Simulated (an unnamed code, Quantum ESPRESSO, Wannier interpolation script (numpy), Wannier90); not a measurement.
# PdRh: intrinsic spin Hall effect

How well does PdRh turn a charge current into a spin current?

Main program and level: unnamed code; PBE, plane waves, spinors with spin–orbit coupling; Wannier interpolation.

## (1) Starting point

Symmetry: R-3m, No. 166, trigonal system. Conventional cell: a = 2.758 Å, b = 2.758 Å, c = 13.486 Å, α = 90.00°, β = 90.00°, γ = 120.00°. Nearest to Pd lie 6 Rh at 2.75 Å and 6 Pd at 2.76 Å. Nearest to Rh lie 6 Pd at 2.75 Å and 6 Rh at 2.76 Å. Farther neighbours are not listed.

The cell is taken from the Materials Project. The cell comes from a database of computed structures and need not be a phase that has been made.

## (2) The state with spin–orbit coupling

Without spin–orbit coupling the spin Hall conductivity of a non-magnetic crystal vanishes, so the run uses two-component states. It also sets the energy scale for the windows of the Wannier step. A path through the zone is solved too, as a test for the model.

Input file input.yaml:

```yaml
crystal:
  lattice:
    - [1.3792149729, 0.7962901359, 4.4952460509]
    - [-1.3792149729, 0.7962901359, 4.4952460509]
    - [0.0, -1.5925802718, 4.4952460509]
  atoms:
    - { symbol: Pd, position: [0.0, 0.0, 0.0] }
    - { symbol: Rh, position: [0.5, 0.5, 0.5] }
kpoints:
  mp_grid: { grid: [9, 9, 9] }
  band_path:
    path:
      - [0.0, 0.0, 0.0]
      - [0.5, 0.5, 0.5]
      - [0.812414162, 0.187585838, 0.5]
      - [0.5, -0.187585838, 0.187585838]
      - [0.5, 0.0, 0.0]
      - [0.0, 0.0, 0.0]
    npoints: 15
scf:
  occupations: { method: fermi_dirac, width: 0.05 }
  n_extra_bands: 19
  max_iter: 120
  lower_state_search: "off"
hamiltonian:
  xc: pbe
  pseudopotentials: { kind: paw_fr, paw: { folder: soft_1 } }
magnetization:
  noncollinear: true
  spin_orbit: true
output:
  write_bands: true
  eigenvalues: true
checkpoint:
  write: ck
```

Command:

```console
dft run input.yaml --threads 4 --pin off --max-ram 9216MiB --backend cpu --events-out ev --progress --plain --runs-dir out
```

Numbers of over 12 decimals in the logs are rounded to 6 here.

Output:

```text
basis.fft_grid_basis auto: the FFT boxes are laid along the combinations [[1, 0, -1], [0, 1, -1], [0, 0, 1]] of the cell's own vectors, 2.758, 2.758 and 4.769 Å long. The dense box has 20×20×32 points. Along the cell's own vectors, as sized, it would have 32×32×32, 2.56 times as many. Of the 12 symmetry operations that the crystal satisfies within crystal.symmetry.tolerance (time reversal apart; of a slab, those that [...]
scf.n_extra_bands = 19 over 35 filled bands (N_el = 35.0): the run solves 54 bands
Engine: dft, aarch64-unknown-linux-gnu
Pseudopotentials: kind: paw_fr
Pseudopotential: Pd, paw, valence charge 18, recommended cutoff 420 eV (normal), soft_1/Pd.paw
Pseudopotential: Rh, paw, valence charge 17, recommended cutoff 420 eV (normal), soft_1/Rh.paw
Functional definition: PBE
  parameter kappa = 0.804
  parameter beta = 0.066725
  exchange = pbe_x(kappa = kappa, mu = beta*pi^2/3)
  correlation = pbe_c(beta = beta)
non-collinear run that drives no moment, with spin-orbit: no starting moment large enough to seed its density (crystal.atoms[].spin), no starting occupations that ask for one, no magnetisation constraint and no magnetic field, so the semilocal B_xc is pinned to zero
Crystal: 2 atoms, lattice volume = 29.622 Å³
Basis set: ecut = 420 eV, 555 PW (Γ), FFT grids on a1−a3, a2−a3, a3
Bands: 54, of which v1, the nominal top of the filled ones, is band 35 counted from 1 (34 counted from 0)
Symmetry: 12 space group operations + 12 with time reversal
Magnetic group: BNS 166.98 (UNI 1328), of the structure as read, at distance tolerance 3.1e-5 Å
k-points: 85 of 729
Projection manifold: j_resolved (fully-relativistic pseudo-atomic orbitals)
Non-local potential: Pd, projectors of the file, resolved by j, l = 0: 2, l = 1: 4, l = 2: 4, l = 3: 2
Non-local potential: Rh, projectors of the file, resolved by j, l = 0: 3, l = 1: 4, l = 2: 4, l = 3: 2
PAW form: soft (Blöchl's): semilocal exchange-correlation on the pseudo side does not see the compensation charge
PAW one-centre angular grid: Pd, 590 points (default); XC on 96 Gauss nodes
PAW one-centre angular grid: Rh, 590 points (default); XC on 96 Gauss nodes
Initial density: superposition of atomic densities (chi_scale 0.1, normalization cell, long waves kept (reshape's long-wave potential 0.00 eV rms))
Initial wavefunctions: pseudopotential atomic-orbital guess
Functional: x = pbe(κ = 0.804, μ = 0.219515), c = pbe(β = 0.066725)
SCF iter   1: F=—  HF=-13382.444996 eV  |F-HF|=—  |Δ(HF+E_count)|=         —  Δρ=2.24e-1  dr2=2.73e1  dr2_m=0.00e0 (ungated)  ethr=3.10e-3  |M|=0.00e0 ∫|m|=0.00e0 μB  |m|>n=0.0e0 m-floor=0.0e0 τ_xc=0.0e0  β_m=0.30  ⟨swp⟩=6.3  Hψ=10721  notcnv=0  defer=372
preconditioner: auto → Kerker (q_TF=auto, 2.805 Å⁻¹)  [metal: Δε(μ)=0.008 eV  Ē_g=14.285 eV  σ=0.050 eV  W_gap=0.04  n_scr=16 (ndim 8)  ℏωp=29.7 eV  f_vac=0.000  D(μ)=3.74/eV (n_scr^D=60)]
spin=Noncollinear: Kerker preconditioning applied to the charge; magnetization (m_x, m_y, m_z) channels mix plain (no charge-response kernel on spin).
SCF iter   2: F=—  HF=-13380.155708 eV  |F-HF|=—  |Δ(HF+E_count)|=    2.29e0  Δρ=9.53e-2  dr2=2.58e0  dr2_m=0.00e0 (ungated)  ethr=3.10e-3  |M|=0.00e0 ∫|m|=0.00e0 μB  |m|>n=0.0e0 m-floor=0.0e0 τ_xc=0.0e0  β_m=0.30  ⟨swp⟩=2.3  Hψ=4450  notcnv=0  defer=904
SCF iter   3: F=—  HF=-13379.779642 eV  |F-HF|=—  |Δ(HF+E_count)|=   3.76e-1  Δρ=5.54e-2  dr2=9.23e-1  dr2_m=0.00e0 (ungated)  ethr=3.10e-3  |M|=0.00e0 ∫|m|=0.00e0 μB  |m|>n=0.0e0 m-floor=0.0e0 τ_xc=0.0e0  β_m=0.46  ⟨swp⟩=2.6  Hψ=3013  notcnv=0  defer=910
SCF iter   4: F=—  HF=-13379.600338 eV  |F-HF|=—  |Δ(HF+E_count)|=   1.79e-1  Δρ=2.56e-2  dr2=2.14e-1  dr2_m=0.00e0 (ungated)  ethr=2.64e-3  |M|=0.00e0 ∫|m|=0.00e0 μB  |m|>n=0.0e0 m-floor=0.0e0 τ_xc=0.0e0  β_m=0.60  ⟨swp⟩=2.0  Hψ=2648  notcnv=0  defer=916
SCF iter   5: F=—  HF=-13379.557043 eV  |F-HF|=—  |Δ(HF+E_count)|=   4.33e-2  Δρ=6.93e-3  dr2=1.96e-2  dr2_m=0.00e0 (ungated)  ethr=6.10e-4  |M|=0.00e0 ∫|m|=0.00e0 μB  |m|>n=0.0e0 m-floor=0.0e0 τ_xc=0.0e0  β_m=0.67  ⟨swp⟩=2.4  Hψ=2866  notcnv=0  defer=924
SCF iter   6: F=—  HF=-13379.553576 eV  |F-HF|=—  |Δ(HF+E_count)|=   3.47e-3  Δρ=1.16e-3  dr2=6.42e-4  dr2_m=0.00e0 (ungated)  ethr=5.60e-5  |M|=0.00e0 ∫|m|=0.00e0 μB  |m|>n=0.0e0 m-floor=0.0e0 τ_xc=0.0e0  β_m=0.82  ⟨swp⟩=2.1  Hψ=2659  notcnv=0  defer=920
SCF iter   7: F=—  HF=-13379.553538 eV  |F-HF|=—  |Δ(HF+E_count)|=   3.83e-5  Δρ=3.23e-4  dr2=5.87e-5  dr2_m=0.00e0 (ungated)  ethr=1.83e-6  |M|=0.00e0 ∫|m|=0.00e0 μB  |m|>n=0.0e0 m-floor=0.0e0 τ_xc=0.0e0  β_m=0.91  ⟨swp⟩=2.1  Hψ=2586  notcnv=0  defer=918
SCF iter   8: F=—  HF=-13379.553536 eV  |F-HF|=—  |Δ(HF+E_count)|=   1.74e-6  Δρ=7.50e-5  dr2=9.97e-7  dr2_m=0.00e0 (ungated)  ethr=1.68e-7  |M|=0.00e0 ∫|m|=0.00e0 μB  |m|>n=0.0e0 m-floor=0.0e0 τ_xc=0.0e0  β_m=0.92  ⟨swp⟩=1.0  Hψ=1894  notcnv=0  defer=918
SCF iter   9: F=-13379.553536 eV  HF=-13379.553536 eV  |F-HF|=1.07e-8  |Δ(HF+E_count)|=   4.20e-8  Δρ=1.60e-5  dr2=4.60e-8  dr2_m=0.00e0 (ungated)  ethr=2.86e-10  |M|=0.00e0 ∫|m|=0.00e0 μB  |m|>n=0.0e0 m-floor=0.0e0 τ_xc=0.0e0  ⟨swp⟩=8.5  Hψ=9470  notcnv=0
SCF 1 converged in 9 iterations: F = -13379.553536 eV  dr2 = 4.60e-8
  greatest PAW one-centre occupation: 1.000 electrons in one spin orbital (limit 2), on the Rh atom at site 1 (counted from 0), in its partial waves of l = 0
NSCF: frozen V_eff on 76 k-points
SCF converged after 9 iterations
Magnetization: |M| = 0.0000 μB,  M = (+0.0000, +0.0000, +0.0000) μB
Absolute magnetization: 0.0000 μB (∫|m|)
  site 0: m = (+0.0000, +0.0000, +0.0000) μB, |m| = 0.0000 μB  (R = 1.14 Å)
  site 1: m = (+0.0000, +0.0000, +0.0000) μB, |m| = 0.0000 μB  (R = 1.14 Å)
Free energy (F): -13379.553536 eV
Harris-Foulkes:  -13379.553536 eV  (|F-HF|=1.07e-8)
Internal energy: -13379.518941 eV  (E = F + TS)
E sigma→0 (E₀):  -13379.536239 eV
Entropy (-TS):   -0.034595 eV (-17.298 meV/atom)
Fermi energy:    19.981726 eV
--- Per-component energies (eV) ---
  E_band       = -257.729124
  E_kinetic    = 982.875935
  E_local      = -3405.322710  (includes V_loc(G=0)·N_el)
  E_nonlocal   = 667.872974
  E_hartree    = 1318.981750
  E_xc         = -339.390376
  E_vxc        = -427.180664  (∫ρ·V_xc dr)
  E_paw        = -7416.414292  (= ΣΔE_a)
  E_vpaw       = -713.929108  (= ΣTr[D̂ρ^β])
  E_aug_tail   = 0.000538  (compensation charges beyond the density's cutoff)
  E_ewald      = -5188.122759
  E_smearing   = -0.034595  (= −TS)
  E_closure    = 0.000000  (closes the sum)
  Σ components = -13379.553536   (vs F -13379.553536, Δ=0.00e0)
--- Band table (eV; the first three rows and the last of 85) ---
  k-point 0: bands = [... 31 lower, 18.8536, 18.8798, 18.8798, 20.1907, 20.1907, 20.3669, 20.3669, 20.8548, ... 15 higher]
  k-point 1: bands = [... 31 lower, 18.5762, 18.9211, 18.9211, 18.9647, 18.9647, 20.1632, 20.1632, 22.6483, ... 15 higher]
  k-point 2: bands = [... 31 lower, 17.9913, 18.5620, 18.5620, 19.3036, 19.3036, 19.8787, 19.8787, 24.6336, ... 15 higher]
  k-point 84: bands = [... 31 lower, 18.0654, 18.3893, 18.3893, 18.8585, 18.8585, 19.6051, 19.6051, 20.0174, ... 15 higher]
```

Run time: 9.4 s. Hardware: 4 threads of Arm Neoverse V2, shared host; peak memory 0.58 GiB.

This step gave:

```yaml
fermi_energy: 19.98 eV
```

The run, held to time reversal, converged; its Fermi energy lies at 19.98 eV on this program's zero.

## (3) Wannier functions

Hall sums need up to millions of k-points, far too many to solve directly. Wannier functions carry the Hamiltonian from a coarse mesh to any point. States in the frozen window are kept exactly on the mesh, and the wide outer window gives the s and p orbitals states to project on.

Trial orbitals: Pd 5s, Pd 5p, Pd 4d, Rh 5s, Rh 5p and Rh 4d (36 spinor functions). The windows are counted from the Fermi energy of the run before: outer to 41.2 eV above it, frozen to 3.0 eV.

input.yaml, the sections that differ from step 2:

```yaml
kpoints:
  mp_grid: { grid: [9, 9, 9] }
checkpoint:
  read: ck
output:
  wannier:
    kmesh: [6, 6, 6]
    projections:
      - { species: Pd, l: s, shell: 5 }
      - { species: Pd, l: p, shell: 5 }
      - { species: Pd, l: d, shell: 4 }
      - { species: Rh, l: s, shell: 5 }
      - { species: Rh, l: p, shell: 5 }
      - { species: Rh, l: d, shell: 4 }
    seedname: w
    disentanglement: { window: [12.52, 61.23], frozen_window: [12.52, 22.98] }
# crystal, scf, hamiltonian, magnetization: as in step 2
```

Output:

```text
[...]
Pd: the file doesn't list 5s, so it is added from the neutral free atom; the dataset's partial waves leave at most 4.1e-3 of an orbital's norm unspanned inside its sphere
Pd: the file doesn't list 5p, so it is added from the neutral free atom; the dataset's partial waves leave at most 1.6e-2 of an orbital's norm unspanned inside its sphere
Rh: the file doesn't list 5p, so it is added from the neutral free atom; the dataset's partial waves leave at most 1.2e-3 of an orbital's norm unspanned inside its sphere
[...]
Crystal: 2 atoms, lattice volume = 29.622 Å³
Basis set: ecut = 420 eV, 555 PW (Γ), FFT grids on a1−a3, a2−a3, a3
Bands: 54, of which v1, the nominal top of the filled ones, is band 35 counted from 1 (34 counted from 0)
Symmetry: 12 space group operations + 12 with time reversal
[...]
k-points: 85 of 729
Projection manifold: j_resolved (fully-relativistic pseudo-atomic orbitals)
[...]
Stability of the state it starts from, as read at its close in the noncollinear treatment: not read negative (Ritz values of 1 − χ₀K, real part plus size of imaginary part, from 1.0 to 1.1, by its mixing steps under the symmetry group of the SCF that read it)
[...]
iter 1 solved again at ethr=1.63e-6 eV; its pass at ethr=3.10e-3 eV (dr2=5.71e-4 eV) is discarded
SCF iter   1: F=—  HF=-13379.553537 eV  |F-HF|=—  |Δ(HF+E_count)|=         —  Δρ=1.62e-5  dr2=4.91e-8  dr2_m=0.00e0 (ungated)  ethr=1.63e-6  |M|=0.00e0 ∫|m|=0.00e0 μB  |m|>n=0.0e0 m-floor=0.0e0 τ_xc=0.0e0  β_m=0.30  ⟨swp⟩=3.3  Hψ=15117  notcnv=0
eigensolver tolerance schedule: the retry pair's looser diagonalisation over-reported the residual by 11624.65 of it (diagonalisation noise at an unbounded share of the residual, at the tolerance the schedule requests for it); recorded, not acted on — ethr = c·dr2/N_el stays at c = 1.0e-1
[...]
SCF iter   2: F=—  HF=-13379.553536 eV  |F-HF|=—  |Δ(HF+E_count)|=   5.23e-7  Δρ=1.12e-5  dr2=2.22e-8  dr2_m=0.00e0 (ungated)  ethr=1.40e-10  |M|=0.00e0 ∫|m|=0.00e0 μB  |m|>n=0.0e0 m-floor=0.0e0 τ_xc=0.0e0  β_m=0.51  ⟨swp⟩=5.7  Hψ=8187  notcnv=0
SCF iter   3: F=-13379.553536 eV  HF=-13379.553536 eV  |F-HF|=3.67e-9  |Δ(HF+E_count)|=   2.72e-9  Δρ=6.54e-6  dr2=1.10e-8  dr2_m=0.00e0 (ungated)  ethr=6.34e-11  |M|=0.00e0 ∫|m|=0.00e0 μB  |m|>n=0.0e0 m-floor=0.0e0 τ_xc=0.0e0  ⟨swp⟩=1.0  Hψ=4967  notcnv=0
SCF 1 converged in 3 iterations: F = -13379.553536 eV  dr2 = 1.10e-8
[...]
NSCF: frozen V_eff on 34 k-points
the Wannier pass solved 34 of the 216 points of its mesh, and has the states at the others by symmetry: states obtained by the crystal's operations at points that were solved too leave a residual of 4.76e-13 eV (read by the count's bands and the next), within 5.56e-6 eV
[...]
SCF converged after 3 iterations
Magnetization: |M| = 0.0000 μB,  M = (+0.0000, +0.0000, +0.0000) μB
Absolute magnetization: 0.0000 μB (∫|m|)
  site 0: m = (+0.0000, +0.0000, +0.0000) μB, |m| = 0.0000 μB  (R = 1.14 Å)
  site 1: m = (+0.0000, +0.0000, +0.0000) μB, |m| = 0.0000 μB  (R = 1.14 Å)
Free energy (F): -13379.553536 eV
[...]
Internal energy: -13379.518941 eV  (E = F + TS)
E sigma→0 (E₀):  -13379.536239 eV
Entropy (-TS):   -0.034595 eV (-17.298 meV/atom)
Fermi energy:    19.981790 eV
[...]
--- Band table (eV; the first three rows and the last of 85) ---
  k-point 0: bands = [... 31 lower, 18.8536, 18.8798, 18.8798, 20.1907, 20.1907, 20.3669, 20.3669, 20.8548, ... 15 higher]
  k-point 1: bands = [... 31 lower, 18.5763, 18.9211, 18.9211, 18.9647, 18.9647, 20.1633, 20.1633, 22.6483, ... 15 higher]
  k-point 2: bands = [... 31 lower, 17.9913, 18.5620, 18.5620, 19.3037, 19.3037, 19.8787, 19.8787, 24.6336, ... 15 higher]
  k-point 84: bands = [... 31 lower, 18.0655, 18.3893, 18.3893, 18.8585, 18.8585, 19.6052, 19.6052, 20.0175, ... 15 higher]
```

Wall time 38 s (4 threads); peak memory 1.5 GiB.

The run wrote the overlaps, projections and energies for the next step.

## (4) Sums over the zone

Now the model is summed over the zone. Several meshes show the convergence; the finer ones use the symmetry of the state to skip equivalent points.

A script picks the subspace from the projections, lowers the spread by a short descent, and takes spin and orbital operators from the orthonormalised projections. Pairs of states closer than 0.02 eV are damped in the spin and orbital sums (the key broadening serves the optics alone). Meshes are rounded to multiples of the Wannier mesh, and the results are averaged over the point group, which imposes its zeros and equalities. The tops of the windows are set anew from the energies on the Wannier mesh. The key l_leaves_out drops the listed p shells from the orbital operator. 

Input file berry.in:

```
seed = w
model = projections
fermi_energy = 19.98173
temperature = 300
threads = 4
electrons = 19
meshes = 18 18 18  42 42 42  66 66 66
reduce_mesh = true
outer_window = 12.52 60.92
frozen_window = 12.52 22.98
subspace_iterations = 15
spread_steps = 150
start = atomic
l_leaves_out = 2 5  # p shells of the metals
broadening = 0.05
bands_file = bands.tsv
path = 0 0 0  0.5 0.5 0.5  0.81241416 0.18758584 0.5  0.5 -0.18758584 0.18758584  0.5 0 -0  0 0 0
check_window = 1.5
```

Command:

```console
python berry.py berry.in
```

Output:

```text
Wannier interpolation of Berry-phase quantities

 bands 88, functions 36, k-points 216 (6 6 6), neighbours 8
 states in the outer window: 64 to 70; frozen: 20 to 24
 subspace: Omega_I = 28.3943 A^2 after 15 iterations; least singular value of the projections 4.38e-02; spread descent 65 steps; share on the trial orbitals 0.9913
 total spread 45.9237 A^2
   n      centre (A)                     spread (A^2)
   1    0.0000    0.0000    0.0000     1.6153
   2    0.0000    0.0000    0.0000     1.6153
   3    0.0000    0.0000    0.0000     2.1191
   4    0.0000    0.0000    0.0000     2.1191
   5    0.0000    0.0000    0.0000     2.0431
   6    0.0000    0.0000    0.0000     2.0431
[...]
sums are averaged over 24 operations of the point group (12 with time reversal)
 Fermi level of the model for 19 electrons at 300 K: 19.9975 eV (+16 meV from the typed one)

 bands on the path within 1.5 eV of the Fermi level: miss against the run's own, r.m.s. 3.4 meV, largest 40 meV (1168 levels)
 model ready after 35 s

 anomalous Hall conductivity at the Fermi level (S/cm)
   mesh            T = 0: yz          zx          xy    |  T: yz          zx          xy       seconds   points summed
   18   18   18          0.0         0.0         0.0  |         0.0         0.0         0.0       4.2      5832
   42   42   42          0.0         0.0         0.0  |         0.0         0.0         0.0       6.3      9504
   66   66   66          0.0         0.0         0.0  |         0.0         0.0         0.0      20.4     31536
 mesh 18 18 18: spin Hall z:xy x:yz y:zx     961.0    1293.1    1303.8; orbital    2230.0    1056.8    2301.3; Nernst   0.000   0.000   0.000
 mesh 42 42 42: spin Hall z:xy x:yz y:zx     967.1    1343.0    1335.5; orbital    2352.0    1107.1    2239.2; Nernst   0.000   0.000   0.000
 mesh 66 66 66: spin Hall z:xy x:yz y:zx    1098.3    1325.1    1332.4; orbital    2371.9    1079.3    2244.8; Nernst   0.000   0.000   0.000
 largest part removed by the averaging on the shifted mesh 18 18 18 (noise of model and mesh): ahc 0, shc 189, ohc 138

 at the Fermi level, T = 300 K: states below 19.003, density of states 3.751 /eV a cell
[...]
plasma energies xx yy zz (eV):    7.069    7.069    6.939
[...]
spin Hall conductivity ((hbar/e) S/cm); rows current, columns field
   x       -28.1        0.0        0.0
             0.0       28.1     1325.1
             0.0    -1332.4        0.0
   y         0.0       28.1    -1325.1
            28.1        0.0        0.0
          1332.4        0.0        0.0
   z         0.0     1098.3        0.0
         -1098.3        0.0        0.0
             0.0        0.0        0.0
 orbital (atom-centred) Hall conductivity ((hbar/e) S/cm); rows current, columns field
   x       537.1        0.0        0.0
             0.0     -537.1     1079.3
             0.0    -2244.8        0.0
   y         0.0     -537.1    -1079.3
          -537.1        0.0        0.0
          2244.8        0.0        0.0
   z         0.0     2371.9        0.0
         -2371.9        0.0        0.0
             0.0        0.0        0.0
[...]
done after 66 s
```

Wall time 66 s (4 threads); peak memory 1 GiB; 2.8 min of CPU time.

The model follows the run's bands within 1.5 eV of the Fermi energy to 3.4 meV r.m.s. and 40 meV at worst, inside the 50 and 400 meV that were set as limits.

Wannier model against the run's bands. Electronic bands along the path, in eV, zero at the Fermi level of the self-consistent run; # counts the bands kept:

```csv
point,#17,#18,#19,#20,#21,#22,#23,#24
Γ,-1.10,-1.10,0.21,0.21,0.39,0.39,0.87,0.87
0.53 of the way,-1.23,-1.23,-1.12,-1.12,-0.17,-0.17,-0.01,-0.01
T,-1.50,-1.50,-1.29,-1.29,-0.58,-0.58,-0.40,-0.40
0.53 of the way,-0.86,-0.86,-0.14,-0.14,1.04,1.04,1.18,1.18
H2,-0.18,-0.18,0.21,0.21,6.51,6.51,6.77,6.77
0.53 of the way,-0.29,-0.29,0.17,0.17,6.37,6.37,6.73,6.73
H0,-0.18,-0.18,0.21,0.21,6.51,6.51,6.77,6.77
0.53 of the way,-0.19,-0.19,0.02,0.02,4.72,4.72,4.95,4.95
L,-0.19,-0.19,0.78,0.78,3.66,3.66,4.20,4.20
0.47 of the way,-1.15,-1.15,-0.44,-0.44,-0.21,-0.21,5.49,5.49
Γ,-1.10,-1.10,0.21,0.21,0.39,0.39,0.87,0.87
```

The same for DFT:

```csv
point,#17,#18,#19,#20,#21,#22,#23,#24
Γ,-1.10,-1.10,0.21,0.21,0.39,0.39,0.87,0.87
T,-1.50,-1.50,-1.29,-1.29,-0.58,-0.58,-0.40,-0.40
H2,-0.18,-0.18,0.21,0.21,6.22,6.22,6.48,6.48
H0,-0.18,-0.18,0.21,0.21,6.22,6.22,6.48,6.48
L,-0.19,-0.19,0.78,0.78,3.55,3.55,4.08,4.08
Γ,-1.10,-1.10,0.21,0.21,0.39,0.39,0.87,0.87
```

On the meshes from coarse to fine the spin Hall component z:xy at 300 K reads 961, 967 and 1098 (hbar/e) S/cm. The last step changes it by about 12 %, so the sum is not converged.

T = 300 K, mesh [66, 66, 66]. The spin Hall conductivity by shift of the Fermi energy, zero at the neutral filling; values in (hbar/e) S/cm:

```csv
shift of the Fermi energy (eV),z:xy,x:yz,y:zx
-1.50,62.8,70.7,80.7
-1.40,146,233,170
-1.30,79.3,317,238
-1.20,-30.9,288,245
-1.10,-8.2,129,112
-1.00,171,130,133
-0.90,250,197,213
-0.80,345,272,301
-0.65,502,375,470
-0.55,740,497,573
-0.45,960,663,694
-0.35,1092,777,794
-0.25,1063,894,939
-0.15,858,1042,1094
-0.05,947,1226,1269
0.00,1098,1325,1332
0.05,1247,1366,1337
0.15,1418,1333,1262
0.25,1472,1229,1138
0.35,1278,1046,976
0.45,1142,820,786
0.55,975,607,594
0.65,760,456,448
0.80,596,359,356
0.90,462,306,303
1.00,342,264,262
1.10,284,243,241
1.20,246,226,225
1.30,219,214,213
1.40,197,209,207
1.50,179,204,202
```

[end of part 1 of 2]

[Logs and program files are shortened in this print: banners, set-up blocks, solver, clock and traceback lines can be left out without a mark of their own.]

[Logs are printed without paths, hosts, clocks, repeated set-up lines and the standing remarks that a program may print on its own settings, such as how far it seeks lower states.]

[Hosts, paths, dates, database ids (printed as entryN), source tags and the programs' standing remarks are cut or masked in the printed files.]

[Where a cell is said to come from a database of computed structures, the database is the Materials Project.]

[Lattice constants of own cells that a recipe calls measured were typed without a cited source.]

[This study's Quantum ESPRESSO runs used version 7.5.]
